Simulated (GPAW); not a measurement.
# LiCaF3: what the settings do to the optical spectrum

Settings are changed, step by step, from a base run on LiCaF3.

Method: DFT, RPBE, plane-wave PAW (GPAW data sets), scalar-relativistic, RPA, optical limit, in GPAW 26.7.0.

### 1. Starting point

The structure is cubic, space group Pm-3m (No. 221). The conventional cell has a = 3.761 Å, b = 3.761 Å, c = 3.761 Å, α = 90.00°, β = 90.00°, γ = 90.00°. Ca has 12 F at 2.66 Å nearest. Nearest to F lie 2 Li at 1.88 Å and 4 Ca at 2.66 Å. Li has 6 F at 1.88 Å nearest. Farther neighbours and most contacts between anions are not listed.

Structure file:

```cif
data_structure
_symmetry_space_group_name_H-M 'P 1'
_symmetry_Int_Tables_number 1
_cell_length_a 3.7612
_cell_length_b 3.7612
_cell_length_c 3.7612
_cell_angle_alpha 90.000
_cell_angle_beta 90.000
_cell_angle_gamma 90.000
_cell_volume 53.21
loop_
_atom_site_label
_atom_site_type_symbol
_atom_site_fract_x
_atom_site_fract_y
_atom_site_fract_z
_atom_site_occupancy
Ca1 Ca 0.00000 0.00000 0.00000 1
F2 F 0.50000 0.00000 0.50000 1
F3 F 0.50000 0.50000 0.00000 1
F4 F 0.00000 0.50000 0.50000 1
Li5 Li 0.50000 0.50000 0.50000 1
```

### 2. Bands for the response

At the fixed density, many empty bands are solved on the mesh of the response, since the spectrum sums over them.

This step: DFT, RPBE, plane-wave PAW (GPAW data sets), scalar-relativistic, bands at fixed density (GPAW 26.7.0).

Input file nscf.py:

```python
from ase.dft.bandgap import bandgap
from gpaw import GPAW, FermiDirac

calc = GPAW('gs.gpw').fixed_density(kpts={'size': (8, 8, 8), 'gamma': True}, nbands=41, convergence={'bands': 35},
                                    occupations=FermiDirac(0.001), txt='nscf.txt')
print('gap (eV)', bandgap(calc, output=None)[0])
print('direct gap (eV)', bandgap(calc, direct=True, output=None)[0])
calc.write('full.gpw', mode='all')
```

Started as:

```sh
OMP_NUM_THREADS=1 python nscf.py
```

Numbers of over 12 decimals in the logs are rounded to 6 here.

Output:

```text
Diagonalizing LCAO Hamiltonian
Converting LCAO to pw mode
convergence criteria:
- Maximum integral of absolute [eigenst]ate change: 4e-08 eV^2 / valence electron
maximum number of iterations: 150

SCF iterations
|iter     |      energy | eigst |  dens |
|iter:   1||             | +3.07 |       |
|iter:   2||             | +1.64 |       |
|iter:   3||             | +0.59 |       |
[...]
|iter:   9||             | -5.97 |       |
|iter:  10||             | -7.04 |       |
|iter:  11||             | -7.76c|       |
SCF steps: 11
  __  _  _
 | _ |_)|_||  |
 |__||  | ||/\| - 26.7.0

Versions:
  Python: 3.12.14
  ASE:    3.29.0
  Numpy:  2.5.5
  Scipy:  1.18.1
  Libxc:  7.0.0

Input parameters:
  mode=PW(ecut=500.0),
  convergence={'bands': 35},
  gpts=array([20, 20, 20]),
  kpts=MonkhorstPack(size=(8, 8, 8), gamma=True),
  maxiter=150,
  nbands=41,
  occupations=Occupations(name='fermi-dirac', width=0.001, fixmagmom=False),
  parallel={},
  xc=XC(name='RPBE')

--- standard output ---
gap (eV) 6.544925
direct gap (eV) 6.649762
```

Elapsed: 24 s, on 1 thread of Arm Neoverse V2, shared host; peak memory 0.19 GiB.

Read-outs, printed or worked out from the files:

* gap on the k-mesh: 6.545 eV
* direct gap on the mesh: 6.650 eV

### 3. Dielectric function, RPA

Local fields let the induced charge screen the field inside the cell, which as a rule lowers ε, most along directions where the density is uneven.

This step: DFT, RPBE, plane-wave PAW (GPAW data sets), scalar-relativistic, RPA, optical limit (GPAW 26.7.0).

Input file df.py:

```python
from gpaw.response.df import DielectricFunction

df = DielectricFunction('full.gpw', frequencies={'type': 'nonlinear', 'domega0': 0.03, 'omega2': 8},
                        ecut=50,
                        eta=0.05,
                        nbands=35,
                        txt='df.txt')
for direction in ['x']:
    df.get_dielectric_function(xc='RPA', direction=direction, filename=f'df_{direction}.csv')
```

Started as:

```sh
OMP_NUM_THREADS=1 python df.py
```

Output:

```text
Using integrator: PointIntegrator
NonLinearFrequencyDescriptor(from 0.000 to 65.973 eV, 499 points)
Nonperiodic BCs:  [False False False]
Using integrator: PointIntegrator
NonLinearFrequencyDescriptor(from 0.000 to 65.973 eV, 499 points)
Nonperiodic BCs:  [False False False]

Calculating chi0 body with:
    Ground state adapter containing:
    Number of spins: 1
    Number of kpoints: 512
    Number of irreducible kpoints: 35
    Number of completely occupied states: 16
    Number of partially occupied states: 16

    Linear response parametrization:
    q_c: [0.0, 0.0, 0.0]
[...]
Calculating chi0 optical extensions with:
    Ground state adapter containing:
    Number of spins: 1
    Number of kpoints: 512
    Number of irreducible kpoints: 35
    Number of completely occupied states: 16
    Number of partially occupied states: 16

    Linear response parametrization:
    Number of frequency points: 499
    Planewave cutoff: 50.0
    Number of bands: 35
    Number of planewaves: 33
    Broadening (eta): 0.05
Integrating chi0 head and wings.

Symmetries of q_c:
    Direct symmetries (Uq -> q): 48
    Indirect symmetries (TUq -> q): 0
In total 48 allowed symmetries.

35 groups of equivalent kpoints. 93.1640625% reduction.

Integral kind: spectral function wings
```

The job ended after 4.8 s (1 thread; peak memory 0.23 GiB).

This step gave:

```
electronic dielectric constant ε∞, mean over x, y and z (by symmetry where fewer were run) : 2.222
centre of weight of the strongest loss peak in the window                                  : 11.23 eV
```

The Im ε, E ∥ x has structure finer than the step of the table below, so its rows give means over 0.5 eV, whole bins alone (the curve runs from 0 to 15.0 eV). Peaks (eV: height): 8.21: 4.68, 9.28: 2.63, 10.10: 2.35, 14.49: 0.990.

Sum at mesh points, not converged in k; values under the direct gap are tails of Lorentzian lines. Table of Im ε, E ∥ x by photon energy; means over each step:

| photon energy (eV) | Im ε, E ∥ x |
| --- | --- |
| 0.5 | 4.7e-4 |
| 1.0 | 9.7e-4 |
| 1.5 | 0.00149 |
| 2.0 | 0.00208 |
| 2.5 | 0.00275 |
| 3.0 | 0.00355 |
| 3.5 | 0.00454 |
| 4.0 | 0.00581 |
| 4.5 | 0.00754 |
| 5.0 | 0.0100 |
| 5.5 | 0.0138 |
| 6.0 | 0.0205 |
| 6.5 | 0.0364 |
| 7.0 | 0.120 |
| 7.5 | 1.02 |
| 8.0 | 3.15 |
| 8.5 | 2.90 |
| 9.0 | 2.36 |
| 9.5 | 1.99 |
| 10.0 | 2.10 |
| 10.5 | 1.90 |
| 11.0 | 1.28 |
| 11.5 | 0.537 |
| 12.0 | 0.662 |
| 12.5 | 0.605 |
| 13.0 | 0.489 |
| 13.5 | 0.615 |
| 14.0 | 0.779 |
| 14.5 | 0.916 |

### 4. Coarser mesh, 6×6×6

The spectrum is a sum over the zone, so the mesh is the first thing to converge.

This step: DFT, RPBE, plane-wave PAW (GPAW data sets), scalar-relativistic, bands at fixed density (GPAW 26.7.0).

nscf.py, as its differences from that of step 2:

```diff
@@ -3,3 +3,3 @@
 
-calc = GPAW('gs.gpw').fixed_density(kpts={'size': (8, 8, 8), 'gamma': True}, nbands=41, convergence={'bands': 35},
+calc = GPAW('gs.gpw').fixed_density(kpts={'size': (6, 6, 6), 'gamma': True}, nbands=41, convergence={'bands': 35},
                                     occupations=FermiDirac(0.001), txt='nscf.txt')
```

Started as:

```sh
OMP_NUM_THREADS=1 python nscf.py
```

Output:

```text
Diagonalizing LCAO Hamiltonian
Converting LCAO to pw mode
convergence criteria:
- Maximum integral of absolute [eigenst]ate change: 4e-08 eV^2 / valence electron
maximum number of iterations: 150

SCF iterations
|iter     |      energy | eigst |  dens |
|iter:   1||             | +3.06 |       |
|iter:   2||             | +1.63 |       |
|iter:   3||             | +0.61 |       |
[...]
|iter:   9||             | -6.24 |       |
|iter:  10||             | -7.30 |       |
|iter:  11||             | -7.98c|       |
SCF steps: 11
  __  _  _
 | _ |_)|_||  |
 |__||  | ||/\| - 26.7.0

Versions:
  Python: 3.12.14
  ASE:    3.29.0
  Numpy:  2.5.5
  Scipy:  1.18.1
  Libxc:  7.0.0

Input parameters:
  mode=PW(ecut=500.0),
  convergence={'bands': 35},
  gpts=array([20, 20, 20]),
  kpts=MonkhorstPack(size=(6, 6, 6), gamma=True),
  maxiter=150,
  nbands=41,
  occupations=Occupations(name='fermi-dirac', width=0.001, fixmagmom=False),
  parallel={},
  xc=XC(name='RPBE')

--- standard output ---
gap (eV) 6.544925
direct gap (eV) 6.649762
```

Elapsed: 14 s, on 1 thread; peak memory 0.17 GiB.

Against step 2 (now k-mesh 6×6×6), the gap on the k-mesh stays at 6.54 eV.

### 5. Dielectric function on the coarser mesh, 6×6×6

This step: DFT, RPBE, plane-wave PAW (GPAW data sets), scalar-relativistic, RPA, optical limit (GPAW 26.7.0).

df.py is that of step 3.

Started as:

```sh
OMP_NUM_THREADS=1 python df.py
```

Output:

```text
Using integrator: PointIntegrator
NonLinearFrequencyDescriptor(from 0.000 to 65.392 eV, 498 points)
Nonperiodic BCs:  [False False False]
Using integrator: PointIntegrator
NonLinearFrequencyDescriptor(from 0.000 to 65.392 eV, 498 points)
Nonperiodic BCs:  [False False False]

Calculating chi0 body with:
    Ground state adapter containing:
    Number of spins: 1
    Number of kpoints: 216
    Number of irreducible kpoints: 20
    Number of completely occupied states: 16
    Number of partially occupied states: 16

    Linear response parametrization:
    q_c: [0.0, 0.0, 0.0]
[...]
Calculating chi0 optical extensions with:
    Ground state adapter containing:
    Number of spins: 1
    Number of kpoints: 216
    Number of irreducible kpoints: 20
    Number of completely occupied states: 16
    Number of partially occupied states: 16

    Linear response parametrization:
    Number of frequency points: 498
    Planewave cutoff: 50.0
    Number of bands: 35
    Number of planewaves: 33
    Broadening (eta): 0.05
Integrating chi0 head and wings.

Symmetries of q_c:
    Direct symmetries (Uq -> q): 48
    Indirect symmetries (TUq -> q): 0
In total 48 allowed symmetries.

20 groups of equivalent kpoints. 90.740741% reduction.

Integral kind: spectral function wings
```

It took 3.4 s on 1 thread; peak memory 0.22 GiB.

Read-outs, printed or worked out from the files:

| Quantity | Value |
| --- | --- |
| centre of weight of the strongest loss peak in the window | 11.10 eV |

The sum runs over mesh points 0.28 Å⁻¹ apart with no interpolation, so peaks are partly noise of the mesh and static values carry its error.

The Im ε has structure finer than the step of the table below, so its rows give means over 0.5 eV, whole bins alone (the curve runs from 0 to 15.0 eV). Peaks (eV: height): base run 8.21: 4.68, 9.28: 2.63, 10.10: 2.35, 14.49: 0.990; dielectric function on the coarser mesh, 6×6×6 8.15: 4.29, 8.45: 3.74, 10.31: 3.13, 12.10: 0.989.

The runs together. The Im ε by photon energy; means over each step:

| photon energy (eV) | base run | dielectric function on the coarser mesh, 6×6×6 |
| --- | --- | --- |
| 0.5 | 4.7e-4 | 4.7e-4 |
| 1.0 | 9.7e-4 | 9.7e-4 |
| 1.5 | 0.00149 | 0.00149 |
| 2.0 | 0.00208 | 0.00208 |
| 2.5 | 0.00275 | 0.00275 |
| 3.0 | 0.00355 | 0.00355 |
| 3.5 | 0.00454 | 0.00454 |
| 4.0 | 0.00581 | 0.00582 |
| 4.5 | 0.00754 | 0.00754 |
| 5.0 | 0.0100 | 0.0100 |
| 5.5 | 0.0138 | 0.0139 |
| 6.0 | 0.0205 | 0.0206 |
| 6.5 | 0.0364 | 0.0374 |
| 7.0 | 0.120 | 0.152 |
| 7.5 | 1.02 | 0.803 |
| 8.0 | 3.15 | 3.41 |
| 8.5 | 2.90 | 2.88 |
| 9.0 | 2.36 | 2.27 |
| 9.5 | 1.99 | 1.94 |
| 10.0 | 2.10 | 2.23 |
| 10.5 | 1.90 | 1.94 |
| 11.0 | 1.28 | 1.11 |
| 11.5 | 0.537 | 0.565 |
| 12.0 | 0.662 | 0.742 |
| 12.5 | 0.605 | 0.621 |
| 13.0 | 0.489 | 0.589 |
| 13.5 | 0.615 | 0.411 |
| 14.0 | 0.779 | 0.716 |
| 14.5 | 0.916 | 0.945 |

ε∞ stays at 2.22 and the centre of weight of the strongest loss peak goes from 11.2 to 11.1 eV, in 62 % of the base run's time with the bands' step included (this step alone took 3.4 s, against 4.8 s).

### 6. Summary of results

```json
{"electronic dielectric constant ε∞, mean over x, y and z (by symmetry where fewer were run) (RPA)": "2.22", "centre of weight of the strongest loss peak in the window, first axis": "11.2 eV"}
```

In words: ε∞ changes by under 1 % in “dielectric function on the coarser mesh, 6×6×6”. On the mesh the gap is 6.54 eV and the least direct gap 6.65 eV, so on this mesh the band edges lie at different points. Excitons and phonon-assisted transitions are missing; RPBE gaps are as a rule too small, which pulls the onset down and ε∞ up. In this version of GPAW the matrix elements of the optical limit are incomplete, which can lower ε − 1 by up to a tenth where first-row anions or d states rule, and shift it by more in d metals. In the base run the sum runs over mesh points 0.21 Å⁻¹ apart with no interpolation, so peaks are partly noise of the mesh and static values carry its error.

[Machine, clock and banner lines and Python warnings are left out of the logs.]

[Logs are printed without paths, hosts, clocks, repeated set-up lines and the standing remarks that a program may print on its own settings, such as how far it seeks lower states.]

[Hosts, paths, dates, database ids (printed as entryN), source tags and the programs' standing remarks are cut or masked in the printed files.]
